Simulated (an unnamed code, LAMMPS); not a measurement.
# A vacancy of P at several sites of glassy 62P2O5-33BaO-4SnO2 (mol %) (124 atoms)

At which site of glassy 62P2O5-33BaO-4SnO2 (mol %) (124 atoms) does a vacancy of P cost least, and what about the site decides it?

Main program and level: unnamed code; Kohn-Sham DFT, revPBE, PAW (set soft_2), plane waves.

**1. Starting point**

The cell holds 124 atoms: 30 P, 8 Ba, 1 Sn and 85 O. Cell: a = 12.315 Å, b = 12.315 Å, c = 12.315 Å, α = 90.0°, β = 90.0°, γ = 90.0°. 124 atoms (30 P, 8 Ba, 1 Sn, 85 O) placed at random at 3.14 g/cm³, melted at 4000 K for 10 ps at fixed volume with the Morse and Coulomb pair potential with partial charges (Pedone, Malavasi, Menziani, Cormack and Segre, J. Phys. Chem. B 110, 11780 (2006)). Quenched from 4000 K to 300 K at 50 K/ps and fixed volume, held 10 ps at zero pressure.

What the set-up can't give: The quench rate of 50 K/ps far exceeds what a furnace or splat quench reaches, so expect more defects and frozen-in strain than in a real sample. The network of bonds at the start is that of the classical potential that made the cell, and needn't be the one that DFT or experiment would give. The Brillouin zone is sampled at Γ only, in a cell whose shortest periodic width is 12 Å. The levels lack spin–orbit coupling, which is large for the heavy elements here.

**2. Single point at the start**

A single point comes first, to see the forces before anything moves.

Contents of input.yaml:

```yaml
crystal:
  lattice:
    - [12.31526, 0.0, 0.0]
    - [0.0, 12.31526, 0.0]
    - [0.0, 0.0, 12.31526]
  atoms:
    - { symbol: P, position: [0.14756, 0.04333, 0.61499] }
    - { symbol: P, position: [0.0819, 0.97631, 0.15378] }
    - { symbol: P, position: [0.88077, 0.12632, 0.11348] }
    - { symbol: P, position: [0.10062, 0.26085, 0.86321] }
    - { symbol: P, position: [0.4931, 0.60245, 0.63279] }
    - { symbol: P, position: [0.45938, 0.53281, 0.96857] }
    - { symbol: P, position: [0.91907, 0.37513, 0.58063] }
    - { symbol: P, position: [0.97561, 0.15668, 0.4606] }
    - { symbol: P, position: [0.13301, 0.26252, 0.2892] }
    - { symbol: P, position: [0.54396, 0.78474, 0.46425] }
    - { symbol: P, position: [0.42238, 0.19076, 0.0819] }
    - { symbol: P, position: [0.39965, 0.41152, 0.18178] }
    - { symbol: P, position: [0.93291, 0.78687, 0.0847] }
    - { symbol: P, position: [0.04722, 0.48446, 0.97254] }
    - { symbol: P, position: [0.73119, 0.61063, 0.71186] }
    - { symbol: P, position: [0.35808, 0.96733, 0.50608] }
    - { symbol: P, position: [0.81584, 0.56275, 0.47603] }
    - { symbol: P, position: [0.33485, 0.89008, 0.83429] }
    - { symbol: P, position: [0.22615, 0.07146, 0.97321] }
    - { symbol: P, position: [0.80261, 0.5382, 0.93241] }
    - { symbol: P, position: [0.47601, 0.30567, 0.84558] }
    - { symbol: P, position: [0.27856, 0.35337, 0.71106] }
    - { symbol: P, position: [0.51658, 0.10576, 0.65721] }
    - { symbol: P, position: [0.98693, 0.74763, 0.46928] }
    - { symbol: P, position: [0.02881, 0.48368, 0.22679] }
    - { symbol: P, position: [0.95806, 0.90566, 0.85939] }
    - { symbol: P, position: [0.32089, 0.7959, 0.18529] }
    - { symbol: P, position: [0.00631, 0.70854, 0.70938] }
    - { symbol: P, position: [0.43474, 0.01035, 0.26943] }
    - { symbol: P, position: [0.23336, 0.75879, 0.41854] }
    - { symbol: Ba, position: [0.24014, 0.46618, 0.44645] }
    - { symbol: Ba, position: [0.69508, 0.34674, 0.17963] }
    [... 86 atom lines left out ...]
    - { symbol: O, position: [0.14001, 0.21757, 0.17899] }
    - { symbol: O, position: [0.39873, 0.71357, 0.14942] }
    - { symbol: O, position: [0.23711, 0.26616, 0.3516] }
    - { symbol: O, position: [0.33275, 0.11647, 0.02647] }
    - { symbol: O, position: [0.52873, 0.69468, 0.55162] }
    - { symbol: O, position: [0.25131, 0.03003, 0.54702] }
kpoints:
  mp_grid: { grid: [1, 1, 1] }
hamiltonian:
  xc: revpbe
scf:
  occupations: { method: fixed }
output:
  forces: true
```

On the command line:

```console
> dft run input.yaml --threads 4 --pin off --max-ram 8192MiB --backend cpu --events-out ev --progress --plain --runs-dir out
```

Numbers of over 12 decimals in the logs are rounded to 6 here.

What it wrote:

```text
Engine: dft, aarch64-unknown-linux-gnu
Pseudopotentials: kind: paw
Pseudopotential: P, paw, valence charge 5, recommended cutoff 420 eV (normal), P.paw
Pseudopotential: Ba, paw, valence charge 10, recommended cutoff 420 eV (normal), Ba.paw
Pseudopotential: Sn, paw, valence charge 14, recommended cutoff 420 eV (normal), Sn.paw
Pseudopotential: O, paw, valence charge 6, recommended cutoff 420 eV (normal), O.paw
Functional definition: revPBE
  parameter kappa = 1.245
  parameter beta = 0.066725
  exchange = pbe_x(kappa = kappa, mu = beta*pi^2/3)
  correlation = pbe_c(beta = beta)
Crystal: 124 atoms, lattice volume = 1867.802 Å³
Basis set: ecut = 420 eV, 36377 PW (Γ), exchange–correlation on 180×180×180 points (8 copies of the dense FFT grid, shifted against one another)
Bands: 501, of which v1, the nominal top of the filled ones, is band 377 counted from 1 (376 counted from 0)
Symmetry: 1 space group operations
Space group: P1 (ITA 1), of the structure as read, at distance tolerance 1.2e-4 Å
k-points: 1
Non-local potential: P, projectors of the file, l = 0: 2, l = 1: 2, l = 2: 2
Non-local potential: Ba, projectors of the file, l = 0: 3, l = 1: 2, l = 2: 2, l = 3: 2
Non-local potential: Sn, projectors of the file, l = 0: 2, l = 1: 2, l = 2: 2, l = 3: 2
Non-local potential: O, projectors of the file, l = 0: 2, l = 1: 2, l = 2: 1
PAW form: soft (Blöchl's): semilocal exchange-correlation on the pseudo side does not see the compensation charge
PAW frozen core: P, regenerated for the run's functional, and the local potential with it (the file was generated under x = pbe(κ = 0.804, μ = 0.219515), c = pbe(β = 0.066725))
PAW frozen core: Ba, regenerated for the run's functional, and the local potential with it (the file was generated under x = pbe(κ = 0.804, μ = 0.219515), c = pbe(β = 0.066725))
PAW frozen core: Sn, regenerated for the run's functional, and the local potential with it (the file was generated under x = pbe(κ = 0.804, μ = 0.219515), c = pbe(β = 0.066725))
PAW frozen core: O, regenerated for the run's functional, and the local potential with it (the file was generated under x = pbe(κ = 0.804, μ = 0.219515), c = pbe(β = 0.066725))
PAW one-centre angular grid: P, 110 points (default); XC on 64 Gauss nodes
PAW one-centre angular grid: Ba, 194 points (default); XC on 64 Gauss nodes
PAW one-centre angular grid: Sn, 590 points (default); XC on 64 Gauss nodes
PAW one-centre angular grid: O, 110 points (default); XC on 64 Gauss nodes
Initial density: superposition of atomic densities (neutral atoms: chi_scale 0, normalization atom), corrected by the library's trained network
Initial wavefunctions: pseudopotential atomic-orbital guess
Functional: x = revpbe(κ = 1.245, μ = 0.219515), c = pbe(β = 0.066725)
SCF iter   1: F=—  HF=-124803.635598 eV  |F-HF|=—  |Δ(HF+E_count)|=         —  Δρ=6.47e-3  dr2=1.12e0  ethr=1.77e-3  ⟨swp⟩=7.0  Hψ=1835  notcnv=0  defer=122
preconditioner: auto → Resta (q_TF=auto, 2.345 Å⁻¹)  ε∞=3.1  [insulator: Δε(μ)=1.906 eV  Ē_g=16.113 eV  n_scr=436 (ndim 8)  ℏωp=23.3 eV  f_vac=0.174  ε∞_Penn≈3.1]
SCF iter   2: F=—  HF=-124803.405420 eV  |F-HF|=—  |Δ(HF+E_count)|=   2.30e-1  Δρ=3.45e-3  dr2=2.08e-1  ethr=1.48e-4  ⟨swp⟩=4.0  Hψ=862  notcnv=0  defer=122
SCF iter   3: F=—  HF=-124803.373381 eV  |F-HF|=—  |Δ(HF+E_count)|=   3.20e-2  Δρ=1.42e-3  dr2=6.69e-2  ethr=2.75e-5  ⟨swp⟩=4.0  Hψ=697  notcnv=0  defer=116
automatic band count: iteration 3 solves 495 bands in place of 501: the levels show a gap, and the empty bands left out lie too high to hold charge; the band table lists the bands solved (type scf.n_extra_bands for more)
SCF iter   4: F=—  HF=-124803.359774 eV  |F-HF|=—  |Δ(HF+E_count)|=   1.36e-2  Δρ=6.59e-4  dr2=7.39e-3  ethr=8.87e-6  ⟨swp⟩=5.0  Hψ=707  notcnv=0  defer=116
SCF iter   5: F=—  HF=-124803.359360 eV  |F-HF|=—  |Δ(HF+E_count)|=   4.15e-4  Δρ=2.85e-4  dr2=1.46e-3  ethr=9.80e-7  ⟨swp⟩=3.0  Hψ=892  notcnv=0  defer=116
SCF iter   6: F=—  HF=-124803.359563 eV  |F-HF|=—  |Δ(HF+E_count)|=   2.03e-4  Δρ=9.49e-5  dr2=1.49e-4  ethr=1.93e-7  ⟨swp⟩=3.0  Hψ=702  notcnv=0  defer=116
SCF iter   7: F=—  HF=-124803.359626 eV  |F-HF|=—  |Δ(HF+E_count)|=   6.33e-5  Δρ=4.65e-5  dr2=3.45e-5  ethr=1.98e-8  ⟨swp⟩=3.0  Hψ=897  notcnv=0  defer=116
SCF iter   8: F=—  HF=-124803.363973 eV  |F-HF|=—  |Δ(HF+E_count)|=   4.35e-3  Δρ=1.27e-5  dr2=2.98e-6  ethr=4.58e-9  ⟨swp⟩=3.0  Hψ=897  notcnv=0  defer=116
SCF iter   9: F=—  HF=-124803.363977 eV  |F-HF|=—  |Δ(HF+E_count)|=   4.10e-6  Δρ=7.19e-6  dr2=8.05e-7  ethr=3.95e-10  ⟨swp⟩=3.0  Hψ=876  notcnv=0  defer=116
SCF iter  10: F=—  HF=-124803.363978 eV  |F-HF|=—  |Δ(HF+E_count)|=   1.97e-7  Δρ=2.52e-6  dr2=1.09e-7  ethr=1.07e-10  ⟨swp⟩=3.0  Hψ=730  notcnv=0  defer=116
SCF iter  11: F=-124803.363978 eV  HF=-124803.363978 eV  |F-HF|=1.01e-8  |Δ(HF+E_count)|=   6.39e-8  Δρ=7.84e-7  dr2=1.19e-8  ethr=1.33e-11  ⟨swp⟩=6.0  Hψ=1574  notcnv=0
SCF 1 converged in 11 iterations: F = -124803.363978 eV  dr2 = 1.19e-8
  greatest PAW one-centre occupation: 0.995 electrons in one spin orbital (limit 2), on the Sn atom at site 38 (counted from 0), in its partial waves of l = 2
SCF converged after 11 iterations
Free energy (F): -124803.363978 eV
Harris-Foulkes:  -124803.363978 eV  (|F-HF|=1.01e-8)
Internal energy: -124803.363978 eV  (E = F + TS)
E sigma→0 (E₀):  -124803.363978 eV
Fermi energy:    5.269174 eV
--- Per-component energies (eV) ---
  E_band       = -3793.791836
  E_kinetic    = 19041.248886
  E_local      = -56897.770093  (includes V_loc(G=0)·N_el)
  E_nonlocal   = 5347.601173
  E_hartree    = 21882.823053
  E_xc         = -9943.878348
  E_vxc        = -11107.324627  (∫ρ·V_xc dr)
  E_paw        = -76733.044011  (= ΣΔE_a)
  E_vpaw       = -3943.406955  (= ΣTr[D̂ρ^β])
  E_aug_tail   = 0.212964  (compensation charges beyond the density's cutoff)
  E_ewald      = -27498.277220
  E_core_change = -2.280380  (= ΣΔE_core)
  E_smearing   = -0.000000  (= −TS)
  E_closure    = -0.000000  (closes the sum)
  Σ components = -124803.363978   (vs F -124803.363978, Δ=0.00e0)
--- Forces (eV/Å), atoms counted from 1 ---
  atom   1  P     -2.04912127    -1.31808591     4.85386375
  atom   2  P     -1.19946969     0.17830288     4.96836887
  atom   3  P     -0.78269188    -0.17446060    -1.42405018
  atom   4  P     -1.75290409     0.21106868    -2.04366743
  atom   5  P     -1.25071377     0.81162146     0.54081791
  atom   6  P      0.10607968     0.08568375    -3.69404485
  atom   7  P      2.81096149     1.49586975     2.09094114
  atom   8  P      2.20676153     1.42523584    -0.08997330
  atom   9  P      0.73537292    -0.75494231    -2.14625035
  atom  10  P     -1.59831493     0.97785102    -1.04498146
  atom  11  P      4.36856236    -0.76429865    -1.04370519
  atom  12  P     -1.84896188     3.50561494     1.82907144
  atom  13  P      3.78729440    -2.68996779    -1.40270686
  atom  14  P      0.38473306     1.35626393     1.70295491
[...]
atom 123  O     -0.15589621    -1.05645747     1.39424575
  atom 124  O      3.13344156     0.66837129    -2.94315290
  max |Σ_I F_I| component: 3.27e-5 eV/Å
```

Run time: 28 s. Hardware: 4 threads of Arm Neoverse V2, shared host; peak memory 2.6 GiB.

The r.m.s. force at the start is 1.5 eV/Å.

(Continued in part 2 of 3.)

[Logs are printed without paths, hosts, clocks, repeated set-up lines and the standing remarks that a program may print on its own settings, such as how far it seeks lower states.]

[Hosts, paths, dates, database ids (printed as entryN), source tags and the programs' standing remarks are cut or masked in the printed files.]
